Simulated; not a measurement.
# ZrO2 (P2_1/c): F_i (void), q = 0, part 3 of 3

One charge state (0) of a interstitial in ZrO2 (P2_1/c), run in a cell of 96 host atoms with 1 F put in.

Plane-wave PAW DFT, r2SCAN; relaxation and single points of a defect supercell.

So far. Step 3 (Single point): Under r2SCAN at the first k-point of a 2×2×2 shifted mesh, the highest filled state is spin down, spread over 18 of 97 atoms, and the lowest empty one, 1.34 eV above it, is spin down, spread over 2 of 97 atoms.

### 3. Single point (continued)

Level of this step: plane-wave PAW DFT, r2SCAN; single point of a neutral defect supercell on the structure relaxed with r2SCAN; PAW set soft_1.

Valence density in the ac plane at fractional y = 0.491, through the centre, with atoms of Zr and F within 0.45 Å of it. It is the smooth field of the valence electrons, not physical close to the nuclei.

Ten even steps from '_' (0.0 e/Å³) to '@' (4.5 e/Å³), each cell a mean:
```
__________________..----::______________________..::::____
________________..++%%%%++..__________________::##%%**::__
________________::%%%%%%++..________________..++@@%%##--__
________________..++##++::__________________..--####==..__
__________________....________________________......______
__________________________________________________________
__________________________________________________________
______..::::______________________..::::..________________
____::**%%**::__________________..==####==..______________
....==##%%**::____________......::**@@%%==____________....
..__::====::______________....__..==++==..____________....
____________________________________..____________________
__________________..::--..______________________::----..__
________________..++%%%%++..__________________--##%%##--__
________________::%%%%%%++..________________..++@@%%%%--__
________________..++##++::____________________--****==..__
==::______________....__________________________....__..==
@@--__________________________________________________--@@
--..__________________________________________________::==
______::--::________________________::::..________________
__..==##%%++..__________________..==####==..______________
__..++%%@@++..____________......::**@@%%==..______________
__..--++++::______________....__..--++==..________________
______..____________________________..____________________
```
Columns run along a (10.3 Å), rows up along c (10.7 Å). Atoms in or near the plane, at fractional coordinates: Zr at (0.36, 0.39), Zr at (0.36, 0.90), Zr at (0.13, 0.11), Zr at (0.14, 0.61), Zr at (0.86, 0.40), Zr at (0.86, 0.89), Zr at (0.64, 0.10), Zr at (0.64, 0.60), F at (0.99, 0.26).

Electrostatic potential energy in the ac plane at fractional y = 0.491, through the centre, with atoms of Zr and F within 0.45 Å of it. With pseudopotentials it is smooth inside the atoms' cores, unlike the true potential.

Ten even steps from '_' (-47 eV) to '@' (17 eV), each cell a mean:
```
@@@@@@@@@@@@@@@@%%**----++##@@@@@@@@@@@@@@@@%%##++==++##%%
@@@@@@@@@@@@@@%%++..____::**%%@@@@@@@@@@@@@@##==..__..==%%
@@@@@@@@@@@@@@##==______..**%%@@@@@@@@@@@@%%**::______==%%
@@@@@@@@@@@@@@%%++::..::==%%@@@@@@@@@@@@@@%%**--____::**%%
@@@@@@@@@@@@@@@@%%****##%%@@@@@@@@@@@@@@@@@@%%##++++##%%@@
@@@@@@@@@@@@@@@@@@@@%%@@@@@@@@@@@@@@@@@@@@@@@@@@%%%%@@@@@@
@@@@@@%%%%%%%%@@@@@@@@@@@@@@@@@@@@%%%%%%%%@@@@@@@@@@@@@@@@
@@@@##++==++##%%@@@@@@@@@@@@@@@@%%**++==**%%@@@@@@@@@@@@@@
@@%%==..__..==##@@@@@@@@@@@@@@%%**::____--**%%@@@@@@@@@@@@
%%##--____..++%%@@@@@@@@@@@@@@%%==..____::**%%@@@@@@@@@@%%
%%##++::::==##%%@@@@@@@@@@@@@@%%**::..::++%%@@@@@@@@@@@@%%
@@%%%%####%%@@@@@@@@%%%%%%@@@@@@%%##**##%%@@@@@@%%%%%%%%@@
@@@@@@@@@@@@@@@@%%**====++##@@@@@@@@@@@@@@@@%%##==--==**%%
@@@@@@@@@@@@@@%%**..____::**%%@@@@@@@@@@@@@@##--______--##
@@@@@@@@@@@@@@##==______..**%%@@@@@@@@@@@@%%**::______--##
@@@@@@@@@@@@@@%%++..__..==%%@@@@@@@@@@@@@@%%##--....--**%%
++%%@@@@@@@@@@@@%%******%%@@@@@@@@@@@@@@@@@@%%##****##%%**
--##@@@@@@@@@@@@@@@@%%@@@@@@@@@@@@@@@@@@@@@@@@@@@@@@@@##--
**%%@@%%%%%%@@@@@@@@@@@@@@@@@@@@@@%%%%%%%%@@@@@@@@@@@@%%**
@@%%##====++##%%@@@@@@@@@@@@@@@@%%**++==**%%@@@@@@@@@@@@@@
@@**--____..++%%@@@@@@@@@@@@@@%%**::____::**%%@@@@@@@@@@@@
%%++..____..++%%@@@@@@@@@@@@@@%%++..____::**%%@@@@@@@@@@@@
%%**--..::==##@@@@@@@@@@@@@@@@%%**--..::++%%@@@@@@@@@@@@@@
@@%%##**##%%@@@@@@@@%%%%%%@@@@@@%%##**##%%@@@@@@%%%%%%@@@@
```
Columns run along a (10.3 Å; values clipped at the 3rd and 97th percentile), rows up along c (10.7 Å). Atoms in or near the plane, at fractional coordinates: Zr at (0.36, 0.39), Zr at (0.36, 0.90), Zr at (0.13, 0.11), Zr at (0.14, 0.61), Zr at (0.86, 0.40), Zr at (0.86, 0.89), Zr at (0.64, 0.10), Zr at (0.64, 0.60), F at (0.99, 0.26).

From the caveats of place-levels on the r2SCAN run of this state at a 2×2×2 shifted mesh, each cut to its opening words:

- charge 0 (1 μB): flagged: stability check not made

### 4. Summary of results

```json
{"charge": "0", "total moment": "1.00 μB, locked in the input", "energy gained in the first finished relaxation of this state as set up": "4.06 eV, from the start as set up", "largest displacement from the places given at the start": "0.68 Å", "neighbours of F97": "O 2.09, Zr 2.12, O 2.32, O 2.43, Zr 2.46, Zr 2.54, O 2.56 Å", "highest filled state at the first k-point": "spin down, spread over 18 of 97 atoms", "lowest empty state at the first k-point": "1.34 eV above it, spin down, spread over 2 of 97 atoms", "largest moment in an atom's sphere": "0.67 μB on O59", "largest contact hyperfine coupling": "299 MHz (19F, F97)"}
```

At charge 0 the cell relaxes by 4.06 eV from its start (a figure that depends in part on that start) in its first finished relaxation; after the last one (r2SCAN) atoms stand up to 0.68 Å from the places given at the start; at the first k-point the highest filled state is spread over 18 of 97 atoms and the lowest empty one lies 1.34 eV above it. place-levels (r2SCAN) holds charge 0 at 1 μB, and puts (0/−1) at 0.33 eV above the valence top, with a gap of 4.16 eV. The energy fell by 4.058 eV from the randomly displaced start; against the sites as typed, F97 ends farthest off, by 0.68 Å, once the mean shift is taken out. F97 ends 0.68 Å from where it was put, so the defect's name tells the start alone. What this leaves open: r2SCAN makes the gap too small and tends to spread out bound carriers.

Measured cost of this study's runs, whether or not they are used above, on shared hosts:

| run | level | formula | atoms | charge | k-mesh | cutoff | hardware | runs | wall time |
| --- | --- | --- | --- | --- | --- | --- | --- | --- | --- |
| relaxation of atoms | r2SCAN | Zr32O64F | 97 | -1 | 1×1×1 | 500 eV | 4 threads of Intel Xeon Platinum 8259CL at 2.50GHz (Skylake/Cascade Lake) | 1 | 6.6 min |
| relaxation of atoms | r2SCAN, spin-polarised | Zr32O64F | 97 | 0 | 1×1×1 | 500 eV | 4 threads of Intel Xeon Platinum 8259CL at 2.50GHz (Skylake/Cascade Lake) | 1 | 23 min |
| write-host-input (post-processing) | r2SCAN | ZrO2 | 12 | 0 | – | – | 4 threads of Intel Xeon Platinum 8259CL at 2.50GHz (Skylake/Cascade Lake) | 2 | 0.8 to 0.93 s each |
| relaxation of atoms and bands | r2SCAN | ZrO2 | 12 | 0 | 2×2×2 | 500 eV | 4 threads of Intel Xeon Platinum 8259CL at 2.50GHz (Skylake/Cascade Lake) | 1 | 53 s |
| SCF, from a saved state | r2SCAN | Zr32O64F | 97 | -1 | 2×2×2 | 500 eV | 4 threads of Intel Xeon Platinum 8259CL at 2.50GHz (Skylake/Cascade Lake) | 1 | 3.3 min |
| SCF, from a saved state | r2SCAN, spin-polarised | Zr32O64F | 97 | 0 | 2×2×2 | 500 eV | 4 threads of Intel Xeon Platinum 8259CL at 2.50GHz (Skylake/Cascade Lake) | 1 | 12 min |
| SCF and fields at the nuclei, from a saved state | r2SCAN, spin-polarised | Zr32O64F | 97 | 0 | 2×2×2 | 500 eV | 4 threads of Intel Xeon Platinum 8259CL at 2.50GHz (Skylake/Cascade Lake) | 1 | 7.8 min |
| SCF and bands | r2SCAN | ZrO2 | 12 | 0 | 4×4×4 | 500 eV | 4 threads of Intel Xeon Platinum 8259CL at 2.50GHz (Skylake/Cascade Lake) | 1 | 35 s |
| place-levels (post-processing) | r2SCAN | Zr32O64F | 97 | 0 | – | – | 4 threads of Intel Xeon Platinum 8259CL at 2.50GHz (Skylake/Cascade Lake) | 2 | 0.15 to 0.36 s each |
| cell relaxation | r2SCAN | ZrO2 | 12 | 0 | 6×6×5 | 500 eV | 4 threads of Arm Neoverse V2 | 1 | 53 s |
| DFPT phonons | PBEsol | ZrO2 | 12 | 0 | 5×5×5 | 420 eV | 4 threads of Arm Neoverse V2 | 1 | 3.9 min |
| SCF | r2SCAN | ZrO2 | 12 to 96 | 0 | 1×1×1 to 6×6×5 | 500 eV | 8 threads of Arm Neoverse V1 | 2 | 10 to 14 s each |
| relaxation of atoms | r2SCAN | ZrO2 | 96 | 0 | 1×1×1 | 500 eV | 8 threads of Arm Neoverse V1 | 1 | 2.7 min |
| relaxation of atoms | r2SCAN | F | 2 | 0 | 1×1×1 | 500 eV | 2 threads of Arm Neoverse V2 | 1 | 52 s |
| cell relaxation | r2SCAN | Zr | 2 | 0 | 14×14×8 | 500 eV | 2 threads of Arm Neoverse V2 | 1 | 21 s |
| relaxation of atoms | r2SCAN, spin-polarised | O | 2 | 0 | 1×1×1 | 500 eV | 2 threads of Arm Neoverse V2 | 1 | 3.1 min |

Each time is that of one step. Some steps read the files of earlier runs, which need not all be listed here.

[Logs are printed without paths, hosts, clocks, repeated set-up lines and the standing remarks that a program may print on its own settings, such as how far it seeks lower states.]

[Hosts, paths, dates, database ids (printed as entryN), source tags and the programs' standing remarks are cut or masked in the printed files.]

[A defect's name tells the site on which it was built; relaxed atoms can leave that site.]

[For some hosts the program warned that the k-mesh of the response run may be too coarse for force constants and the static dielectric constant; such warnings are not shown here.]
